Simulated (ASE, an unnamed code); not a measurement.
# Void in Li4MoO5 (60 atoms): cheaper and dearer calculations compared

One fixed geometry of void in Li4MoO5 (60 atoms) is solved on a ladder of settings. A setting counts as converged where the r.m.s. difference of forces stays under 1 % of the r.m.s. force.

Method: Kohn-Sham DFT, PBE, PAW (set soft_2), plane waves, in the unnamed code.

## 1. Set-up

The cell holds 60 atoms: 24 Li, 6 Mo and 30 O. Cell: a = 10.128 Å, b = 10.238 Å, c = 7.727 Å, α = 108.6°, β = 101.7°, γ = 101.5°. It derives from Li4MoO5 (P-1, COD entry), repeated 2×2×1. P-1 (COD entry) Li4MoO5 (cell 5.064, 5.119, 7.727, 108.6, 101.7, 101.5), 2 x 2 x 1 conventional cells, the 8 Li, 2 Mo, 10 O nearest the centre removed; not relaxed, displaced by a Gaussian of 0.02 Å. Nearest the centre at fractional (0.532, 0.528, 0.503): Li6 at 3.11 Å, Li24 at 3.24 Å, Li4 at 3.27 Å, Li51 at 3.69 Å, O30 at 3.75 Å, O13 at 3.76 Å, O27 at 3.86 Å, O16 at 3.94 Å.

Before any run, some limits are plain. The main run has no spin polarisation, so moments on Mo can't form in it, and no Hubbard term.

## 2. Plane-wave single point

The first run fixes the reference, at a cutoff of 420 eV.

File input.yaml:

```yaml
crystal:
  lattice:
    - [10.128, 0.0, 0.0]
    - [-2.03763, 10.03318, 0.0]
    - [-1.56694, -2.83053, 7.01707]
  atoms:
    - { symbol: Li, position: [0.10778, 0.20006, 0.90403] }
    - { symbol: Li, position: [0.25325, 0.00211, 0.00083] }
    - { symbol: Li, position: [0.14701, 0.30643, 0.60233] }
    - { symbol: Li, position: [0.35026, 0.19586, 0.39523] }
    - { symbol: Li, position: [0.99986, 0.99828, 0.50103] }
    - { symbol: Li, position: [0.21238, 0.40022, 0.29084] }
    - { symbol: Li, position: [0.29144, 0.09983, 0.70545] }
    - { symbol: Mo, position: [0.05754, 0.11231, 0.22286] }
    - { symbol: O, position: [0.16799, 0.09228, 0.43226] }
    - { symbol: O, position: [0.06352, 0.41032, 0.03895] }
    - { symbol: O, position: [0.43448, 0.08788, 0.95587] }
    - { symbol: O, position: [0.028, 0.28141, 0.3336] }
    - { symbol: O, position: [0.47313, 0.21881, 0.6688] }
    - { symbol: O, position: [0.11033, 0.49598, 0.74702] }
    - { symbol: O, position: [0.39152, 0.00596, 0.25171] }
    - { symbol: O, position: [0.2122, 0.19525, 0.15424] }
    - { symbol: O, position: [0.2899, 0.30249, 0.84364] }
    - { symbol: Li, position: [0.10545, 0.69907, 0.90408] }
    - { symbol: Li, position: [0.39091, 0.79694, 0.09342] }
    - { symbol: Li, position: [0.24988, 0.50174, 0.9965] }
    - { symbol: Li, position: [0.15181, 0.80654, 0.60103] }
    - { symbol: Li, position: [0.99791, 0.49945, 0.49911] }
    - { symbol: Li, position: [0.2115, 0.90097, 0.29395] }
    - { symbol: Li, position: [0.2905, 0.59781, 0.70638] }
    - { symbol: Mo, position: [0.05296, 0.61086, 0.22014] }
    - { symbol: Mo, position: [0.44706, 0.88427, 0.77735] }
    - { symbol: O, position: [0.16551, 0.59327, 0.42767] }
    - { symbol: O, position: [0.33359, 0.91022, 0.57885] }
    - { symbol: O, position: [0.06815, 0.90909, 0.0396] }
    - { symbol: O, position: [0.43342, 0.58797, 0.95812] }
    - { symbol: O, position: [0.02429, 0.7835, 0.33684] }
    - { symbol: O, position: [0.11557, 0.99653, 0.74886] }
    - { symbol: O, position: [0.21204, 0.69396, 0.15732] }
    - { symbol: O, position: [0.28706, 0.80474, 0.84012] }
    - { symbol: Li, position: [0.6058, 0.19507, 0.90107] }
    - { symbol: Li, position: [0.8902, 0.30024, 0.09629] }
    - { symbol: Li, position: [0.75005, 0.99911, 0.99772] }
    - { symbol: Li, position: [0.84927, 0.18965, 0.39051] }
    - { symbol: Li, position: [0.50042, 0.0006, 0.49753] }
    - { symbol: Li, position: [0.78672, 0.09901, 0.70327] }
    - { symbol: Mo, position: [0.55124, 0.11018, 0.2204] }
    - { symbol: Mo, position: [0.94475, 0.38983, 0.78047] }
    - { symbol: O, position: [0.66725, 0.09405, 0.42587] }
    - { symbol: O, position: [0.93046, 0.08895, 0.96035] }
    - { symbol: O, position: [0.97771, 0.22274, 0.66394] }
    - { symbol: O, position: [0.88295, 0.00334, 0.24316] }
    - { symbol: O, position: [0.71157, 0.19393, 0.1608] }
    - { symbol: O, position: [0.78549, 0.30384, 0.84632] }
    - { symbol: Li, position: [0.89596, 0.79996, 0.10222] }
    - { symbol: Li, position: [0.74739, 0.4983, 0.00274] }
    - { symbol: Li, position: [0.84771, 0.692, 0.39431] }
    - { symbol: Li, position: [0.7082, 0.89732, 0.29468] }
    - { symbol: Mo, position: [0.94588, 0.89016, 0.78141] }
    - { symbol: O, position: [0.8322, 0.90921, 0.57696] }
    - { symbol: O, position: [0.56705, 0.91232, 0.04237] }
    - { symbol: O, position: [0.93299, 0.58937, 0.96048] }
    - { symbol: O, position: [0.97411, 0.71569, 0.66689] }
    - { symbol: O, position: [0.61085, 0.99891, 0.75351] }
    - { symbol: O, position: [0.8879, 0.50729, 0.25288] }
    - { symbol: O, position: [0.71256, 0.69636, 0.16296] }
kpoints:
  mp_grid: { grid: [2, 2, 2] }
hamiltonian:
  xc: pbe
scf:
  occupations: { method: fermi_dirac, width: 0.05 }
output:
  forces: true
  stress: true
  populations: intrinsic
  dos:
    method: { smearing: { sigma: 0.08 } }
    de: 0.1
    projected: { site_lists: { Li: [Li], Mo: [Mo], O: [O] } }
  eigenvalues: true
  write_density: true
  write_potential: true
  volumetric_format: npy
```

The run is started by

```sh
$ dft run input.yaml --threads 4 --pin off --max-ram 8192MiB --backend cpu --events-out ev --progress --plain --runs-dir out
```

Numbers of over 12 decimals in the logs are rounded to 6 here.

The log of the run:

```text
Engine: dft, x86_64-unknown-linux-gnu
Pseudopotentials: kind: paw
Pseudopotential: Li, paw, valence charge 3, recommended cutoff 420 eV (normal), Li.paw
Pseudopotential: Mo, paw, valence charge 14, recommended cutoff 420 eV (normal), Mo.paw
Pseudopotential: O, paw, valence charge 6, recommended cutoff 420 eV (normal), O.paw
[... 5 lines on functional and potentials left out ...]
Crystal: 60 atoms, lattice volume = 713.047 Å³
Basis set: ecut = 420 eV, 13911 PW (Γ), exchange–correlation on 144×144×108 points (8 copies of the dense FFT grid, shifted against one another)
Bands: 228, of which v1, the nominal top of the filled ones, is band 168 counted from 1 (167 counted from 0)
Symmetry: 1 space group operations
Space group: P1 (ITA 1), of the structure as read, at distance tolerance 8.9e-5 Å
k-points: 8
[... 7 lines on functional and potentials left out ...]
Initial density: superposition of atomic densities (neutral atoms: chi_scale 0, normalization atom), corrected by the library's trained network
Initial wavefunctions: pseudopotential atomic-orbital guess
Functional: x = pbe(κ = 0.804, μ = 0.219515), c = pbe(β = 0.066725)
SCF iter   1: F=—  HF=-51700.563622 eV  |F-HF|=—  |Δ(HF+E_count)|=         —  Δρ=2.60e-2  dr2=9.91e0  ethr=1.77e-3  ⟨swp⟩=6.1  Hψ=6691  notcnv=0  defer=222
preconditioner: auto → LDOS  [insulator: Δε(μ)=0.115 eV  Ē_g=12.020 eV  σ=0.050 eV  W_gap=0.51  n_scr=160 (ndim 8)  ℏωp=21.5 eV  f_vac=0.173  D(μ)=15.14/eV (n_scr^D=96)  ε∞_Penn≈4.2  β→1.0]
SCF iter   2: F=—  HF=-51700.900879 eV  |F-HF|=—  |Δ(HF+E_count)|=   3.37e-1  Δρ=5.10e-2  dr2=4.08e1  ethr=1.77e-3  ⟨swp⟩=2.0  Hψ=2241  notcnv=0  defer=302  recentre
SCF iter   3: F=—  HF=-51700.316532 eV  |F-HF|=—  |Δ(HF+E_count)|=   5.84e-1  Δρ=1.14e-2  dr2=1.45e0  ethr=1.77e-3  ⟨swp⟩=2.0  Hψ=2240  notcnv=0  defer=251
SCF iter   4: F=—  HF=-51700.255268 eV  |F-HF|=—  |Δ(HF+E_count)|=   6.13e-2  Δρ=5.56e-3  dr2=2.04e-1  ethr=4.31e-4  ⟨swp⟩=2.0  Hψ=1616  notcnv=0  defer=269
SCF iter   5: F=—  HF=-51700.246081 eV  |F-HF|=—  |Δ(HF+E_count)|=   9.19e-3  Δρ=3.51e-3  dr2=1.17e-1  ethr=6.07e-5  ⟨swp⟩=2.0  Hψ=1818  notcnv=0  defer=269
SCF iter   6: F=—  HF=-51700.245397 eV  |F-HF|=—  |Δ(HF+E_count)|=   6.84e-4  Δρ=2.70e-3  dr2=6.28e-2  ethr=3.49e-5  ⟨swp⟩=2.0  Hψ=2137  notcnv=0  defer=270
SCF iter   7: F=—  HF=-51700.245379 eV  |F-HF|=—  |Δ(HF+E_count)|=   1.75e-5  Δρ=2.60e-3  dr2=6.87e-2  ethr=1.87e-5  ⟨swp⟩=2.0  Hψ=1572  notcnv=0  defer=270
SCF iter   8: F=—  HF=-51700.244043 eV  |F-HF|=—  |Δ(HF+E_count)|=   1.34e-3  Δρ=9.32e-4  dr2=8.35e-3  ethr=1.87e-5  ⟨swp⟩=2.0  Hψ=1571  notcnv=0  defer=270
SCF iter   9: F=—  HF=-51700.244481 eV  |F-HF|=—  |Δ(HF+E_count)|=   4.38e-4  Δρ=3.79e-4  dr2=1.28e-3  ethr=2.48e-6  ⟨swp⟩=2.0  Hψ=1621  notcnv=0  defer=270
SCF iter  10: F=—  HF=-51700.244634 eV  |F-HF|=—  |Δ(HF+E_count)|=   1.54e-4  Δρ=2.61e-4  dr2=6.96e-4  ethr=3.82e-7  ⟨swp⟩=2.0  Hψ=2322  notcnv=0  defer=270
SCF iter  11: F=—  HF=-51700.244660 eV  |F-HF|=—  |Δ(HF+E_count)|=   2.54e-5  Δρ=1.51e-4  dr2=2.38e-4  ethr=2.07e-7  ⟨swp⟩=2.0  Hψ=1983  notcnv=0  defer=270
SCF iter  12: F=—  HF=-51700.244672 eV  |F-HF|=—  |Δ(HF+E_count)|=   1.25e-5  Δρ=7.56e-5  dr2=6.10e-5  ethr=7.08e-8  ⟨swp⟩=1.8  Hψ=1833  notcnv=0  defer=270
SCF iter  13: F=—  HF=-51700.245729 eV  |F-HF|=—  |Δ(HF+E_count)|=   1.06e-3  Δρ=5.10e-5  dr2=2.84e-5  ethr=1.82e-8  ⟨swp⟩=1.8  Hψ=1568  notcnv=0  defer=270
SCF iter  14: F=—  HF=-51700.245732 eV  |F-HF|=—  |Δ(HF+E_count)|=   3.75e-6  Δρ=3.27e-5  dr2=1.11e-5  ethr=8.44e-9  ⟨swp⟩=1.9  Hψ=1566  notcnv=0  defer=270
SCF iter  15: F=—  HF=-51700.245733 eV  |F-HF|=—  |Δ(HF+E_count)|=   8.41e-7  Δρ=1.54e-5  dr2=2.28e-6  ethr=3.30e-9  ⟨swp⟩=2.0  Hψ=2249  notcnv=0  defer=270
SCF iter  16: F=—  HF=-51700.245734 eV  |F-HF|=—  |Δ(HF+E_count)|=   3.22e-7  Δρ=1.12e-5  dr2=1.26e-6  ethr=6.80e-10  ⟨swp⟩=2.0  Hψ=1855  notcnv=0  defer=270
SCF iter  17: F=—  HF=-51700.245734 eV  |F-HF|=—  |Δ(HF+E_count)|=   1.67e-7  Δρ=7.55e-6  dr2=4.95e-7  ethr=3.75e-10  ⟨swp⟩=1.8  Hψ=1632  notcnv=0  defer=270
SCF iter  18: F=—  HF=-51700.245734 eV  |F-HF|=—  |Δ(HF+E_count)|=   5.04e-8  Δρ=4.48e-6  dr2=1.66e-7  ethr=1.47e-10  ⟨swp⟩=2.0  Hψ=1637  notcnv=0  defer=270
SCF iter  19: F=-51700.245734 eV  HF=-51700.245734 eV  |F-HF|=4.94e-8  |Δ(HF+E_count)|=   2.90e-8  Δρ=2.69e-6  dr2=7.05e-8  ethr=2.98e-11  ⟨swp⟩=18.6  Hψ=13239  notcnv=0
SCF 1 converged in 19 iterations: F = -51700.245734 eV  dr2 = 7.05e-8
  greatest PAW one-centre occupation: 1.000 electrons in one spin orbital (limit 2), on the Li atom at site 37 (counted from 0), in its partial waves of l = 0
WARN: The input density's exchange-correlation potential varies sharply where the density is thin. Do not read a vacuum level from v_tot or v_xc, or from such a field of the output density. On a cell that repeats whose density bears no net charge and no dipole along the vacuum's axis use v_es (v_loc + v_h of the components); [...]
SCF converged after 19 iterations
Free energy (F): -51700.245734 eV
Harris-Foulkes:  -51700.245734 eV  (|F-HF|=4.94e-8)
Internal energy: -51699.968277 eV  (E = F + TS)
E sigma→0 (E₀):  -51700.107005 eV
Entropy (-TS):   -0.277457 eV (-4.624 meV/atom)
Fermi energy:    5.140126 eV
--- Per-component energies (eV) ---
  E_band       = -4346.654429
  E_kinetic    = 8389.251253
  E_local      = -36323.649782  (includes V_loc(G=0)·N_el)
  E_nonlocal   = 1482.837052
  E_hartree    = 14423.489795
  E_xc         = -3569.608625
  E_vxc        = -4525.145569  (∫ρ·V_xc dr)
  E_paw        = -24436.459336  (= ΣΔE_a)
  E_vpaw       = -2217.001167  (= ΣTr[D̂ρ^β])
  E_aug_tail   = 0.072783  (compensation charges beyond the density's cutoff)
  E_ewald      = -11665.901417
  E_smearing   = -0.277457  (= −TS)
  E_closure    = -0.000000  (closes the sum)
  Σ components = -51700.245734   (vs F -51700.245734, Δ=0.00e0)
--- Forces (eV/Å), atoms counted from 1 ---
  atom   1  Li     0.56274755     0.21245553     0.01498891
  atom   2  Li     0.01168872     0.30630283    -0.17046119
  atom   3  Li     0.39891138    -0.58921639     1.04787862
  atom   4  Li    -0.07750093    -0.71229655     0.95637523
  atom   5  Li     0.08730454    -0.02937341    -0.11409541
  atom   6  Li    -0.56595337     0.13728788    -0.65406724
  atom   7  Li     0.48451014     1.02430298     0.34803891
  atom   8  Mo     0.30094985    -2.07047534    -0.30996393
  atom   9  O     -0.48099467     0.54207242    -0.88886803
  atom  10  O      0.35726141    -0.14041799    -0.80221466
  atom  11  O      0.25672507    -0.83469966     0.38476790
  atom  12  O     -0.76111527     1.57423395     1.23945638
  atom  13  O      0.01166464    -0.00039532    -0.89752312
  atom  14  O     -0.55451809     0.17250700    -1.02011441
[...]
atom  59  O      0.38687422    -0.26561496    -0.01642214
  atom  60  O      0.61159094     0.33683313     0.11483266
  max |Σ_I F_I| component: 3.04e-5 eV/Å
--- Stress (GPa, compression-positive) ---
       -2.970118      -0.201092      -1.208598
       -0.201091      -1.284004       0.586480
       -1.208598       0.586481      -2.819008
  P = ⅓ Tr σ = -2.3577 GPa (-23.577 kbar)
--- Band table (eV; the first three rows and the last of 8) ---
  k-point 0: bands = ["-58.5767", "-58.2944", "-58.2083", "-58.1994", [... 212 levels ...], "13.1505", "13.2194", "13.3646", "13.4333", "13.6270", "13.6784", "13.7896", "13.8145", "14.0521", "14.0981", "14.1922", "14.2017"]
[...]
--- intrinsic populations: 60 sites ---
  site symbol       q [e]
     0     Li      2.2796
     1     Li      2.2675
     2     Li      2.2720
[...]
59      O      7.0196
  spilling = 0.000000 (of n_electrons = 336.000000)
```

The job ended after 37 s (4 threads of Intel Xeon Platinum 8488C (Sapphire Rapids), shared host; peak memory 3.7 GiB; 2.3 min of CPU time).

The program notes that the exchange-correlation potential is rough where the density is thin.

The run gave:

```
free energy                             : -51700.2457 eV
free energy per atom                    : -861.6708 eV/atom
SCF cycles                              : 19
pressure                                : -2.358 GPa
r.m.s. force component                  : 0.8766 eV/Å
longest force                           : 5.224 eV/Å
Fermi energy                            : 5.14 eV
levels partly filled by over 2 per cent : 47
```

The r.m.s. force component of 0.88 eV/Å and the pressure of -2.4 GPa set the scale for the differences below.

## 3. Dispersion D4

Semilocal functionals miss long-range dispersion, so a term for it is added. Such a term doesn't depend on the density, so the levels stay.

This step: Kohn-Sham DFT, PBE+D4, PAW (set soft_2), plane waves (unnamed code).

input.yaml, the sections that differ from step 2:

```yaml
hamiltonian:
  xc: pbe
  dispersion: d4
output:
  forces: true
  stress: true
  populations: true
  dos:
    method: { smearing: { sigma: 0.15 } }
    de: 0.1
    projected: { site_lists: { Li: [Li], Mo: [Mo], O: [O] } }
  eigenvalues: true
# crystal, kpoints, scf: as in step 2
```

The log of the run:

```text
[...]
Crystal: 60 atoms, lattice volume = 713.047 Å³
Basis set: ecut = 420 eV, 13911 PW (Γ), exchange–correlation on 144×144×108 points (8 copies of the dense FFT grid, shifted against one another)
Bands: 228, of which v1, the nominal top of the filled ones, is band 168 counted from 1 (167 counted from 0)
Symmetry: 1 space group operations
[...]
k-points: 8
[...]
SCF iter   1: F=—  HF=-51707.081072 eV  |F-HF|=—  |Δ(HF+E_count)|=         —  Δρ=2.60e-2  dr2=9.91e0  ethr=1.77e-3  ⟨swp⟩=6.1  Hψ=6691  notcnv=0  defer=222
[...]
SCF iter  18: F=—  HF=-51706.763184 eV  |F-HF|=—  |Δ(HF+E_count)|=   5.04e-8  Δρ=4.48e-6  dr2=1.66e-7  ethr=1.47e-10  ⟨swp⟩=2.0  Hψ=1637  notcnv=0  defer=270
SCF iter  19: F=-51706.763184 eV  HF=-51706.763184 eV  |F-HF|=4.94e-8  |Δ(HF+E_count)|=   2.90e-8  Δρ=2.69e-6  dr2=7.05e-8  ethr=2.98e-11  ⟨swp⟩=13.6  Hψ=7740  notcnv=0
SCF 1 converged in 19 iterations: F = -51706.763184 eV  dr2 = 7.05e-8
[...]
SCF converged after 19 iterations
Free energy (F): -51706.763184 eV
[...]
Internal energy: -51706.485727 eV  (E = F + TS)
E sigma→0 (E₀):  -51706.624455 eV
Entropy (-TS):   -0.277457 eV (-4.624 meV/atom)
Fermi energy:    5.140126 eV
[...]
Σ components = -51706.763184   (vs F -51706.763184, Δ=0.00e0)
--- Forces (eV/Å), atoms counted from 1 ---
  atom   1  Li     0.56185169     0.20280338     0.01280294
  atom   2  Li     0.00675515     0.30347338    -0.17508653
  atom   3  Li     0.38410076    -0.59572774     1.04999345
  atom   4  Li    -0.08534614    -0.72822547     0.95104503
[...]
atom  60  O      0.63901583     0.36125787     0.12670499
  max |Σ_I F_I| component: 2.61e-5 eV/Å
--- Stress (GPa, compression-positive) ---
       -4.464231      -0.209151      -1.189394
       -0.209150      -2.791731       0.637741
       -1.189394       0.637743      -4.362453
  P = ⅓ Tr σ = -3.8728 GPa (-38.728 kbar)
--- Band table (eV; the first three rows and the last of 8) ---
[...]
--- Löwdin populations: 60 sites ---
  site symbol       q [e]
     0     Li      2.2745
     1     Li      2.2630
     2     Li      2.2657
[...]
59      O      6.9215
  spilling = 0.007267 (of n_electrons = 336.000000)
```

The job ended after 35 s (4 threads; peak memory 3.7 GiB; 2.3 min of CPU time).

Forces differ from the reference by 13 meV/Å r.m.s., 1.5 % of their size; the pressure by -1.5 GPa.

## 4. Support functions low

With localised support functions most steps grow linearly with size, though the diagonalisation grows faster unless the density matrix is cut; this run measures error and cost at this size.

This step: Kohn-Sham DFT, PBE, PAW (set soft_2), localised support functions (low) (unnamed code).

input.yaml, the sections that differ from step 3:

```yaml
hamiltonian:
  xc: pbe
scf:
  occupations: { method: fermi_dirac, width: 0.05 }
  eigensolver: { kind: { support_functions: { accuracy: low } } }
  max_iter: 150
output:
  forces: true
  stress: true
# crystal, kpoints: as in step 3
```

The log of the run:

```text
Warning: scf.eigensolver.kind.support_functions: disabling space-group detection — the functions' gradient is summed over unrotated k-points, so no spatial operation reduces the k-mesh or symmetrises the density; time reversal is kept, so that k and −k are solved as one point where they differ and the mesh holds both, and exact exchange and, on two spinor components, a DFT+U term hold to it where the run has them: [...]
settings of this run that can trade accuracy for cost: scf.eigensolver.kind.support_functions; scf.eigensolver.kind.support_functions.accuracy: low [...]
[...]
Crystal: 60 atoms, lattice volume = 713.047 Å³
Basis set: ecut = 420 eV, 13911 PW (Γ), exchange–correlation on 150×150×120 points (8 copies of the dense FFT grid, shifted against one another)
Bands: 202, of which v1, the nominal top of the filled ones, is band 168 counted from 1 (167 counted from 0)
Symmetry: 1 space group operations
k-points: 8
[...]
SCF iter   1: F=—  HF=-51711.947165 eV  |F-HF|=—  |Δ(HF+E_count)|=         —  Δρ=1.12e-1  dr2=1.69e2  ethr=1.00e-1
[...]
SCF iter  37: F=—  HF=-51700.468609 eV  |F-HF|=—  |Δ(HF+E_count)|=   1.61e-4  Δρ=4.72e-5  dr2=3.04e-5  ethr=6.49e-9  κ⁻¹=1.1e-4(r=7)
SCF iter  38: F=-51700.468748 eV  HF=-51700.468757 eV  |F-HF|=8.61e-6  |Δ(HF+E_count)|=   1.48e-4  Δρ=2.89e-5  dr2=9.79e-6  ethr=6.49e-9
SCF 1 converged in 38 iterations: F = -51700.473676 eV  dr2 = 9.79e-6
[...]
SCF converged after 38 iterations
Stability not checked: this state was not tested for a lower state beside it, because the mixer in use, unlike msr1, does not test its closes by its own steps (another_mixer; see scf.mixing.algorithm and scf.lower_state_search)
Free energy (F): -51700.473676 eV
[...]
Internal energy: -51700.196396 eV  (E = F + TS)
E sigma→0 (E₀):  -51700.335036 eV
Entropy (-TS):   -0.277280 eV (-4.621 meV/atom)
Fermi energy:    5.140375 eV
[...]
Σ components = -51700.473676   (vs F -51700.473676, Δ=0.00e0)
--- Forces (eV/Å), atoms counted from 1 ---
  atom   1  Li     0.56270786     0.21180076     0.01495743
  atom   2  Li     0.01165011     0.30610647    -0.17055541
  atom   3  Li     0.39807962    -0.58914388     1.04803109
  atom   4  Li    -0.07789136    -0.71369391     0.95698409
[...]
atom  60  O      0.61296872     0.33740107     0.11562821
  max |Σ_I F_I| component: 9.97e-4 eV/Å
--- Stress (GPa, compression-positive) ---
       -2.994741      -0.200680      -1.207864
       -0.200688      -1.309056       0.589613
       -1.207866       0.589613      -2.840985
  P = ⅓ Tr σ = -2.3816 GPa (-23.816 kbar)
--- Band table (eV; the first three rows and the last of 8) ---
[...]
guard bands above this table: 25 of the run's 202 bands (output.publish_guard_bands: true publishes all)
[...]
```

The job ended after 3.9 min (4 threads; peak memory 2.2 GiB; 14 min of CPU time).

The program notes that the band table was not solved further than the SCF left it and it switched symmetry off.

Keys that differ from the reference: support_functions.accuracy = "low" and scf.max_iter = 150.

Forces differ from the reference by 1.1 meV/Å r.m.s., 0.12 % of their size, well within a tolerance of 1 %; the energy by -3.8 meV/atom and the pressure by -0.024 GPa. It took 3.9 min and 38 cycles; the reference's time can't be set against it, since the two runs asked for unlike analyses.

(Continued in part 2 of 3.)

[Logs are printed without paths, hosts, clocks, repeated set-up lines and the standing remarks that a program may print on its own settings, such as how far it seeks lower states.]

[Hosts, paths, dates, database ids (printed as entryN), source tags and the programs' standing remarks are cut or masked in the printed files.]
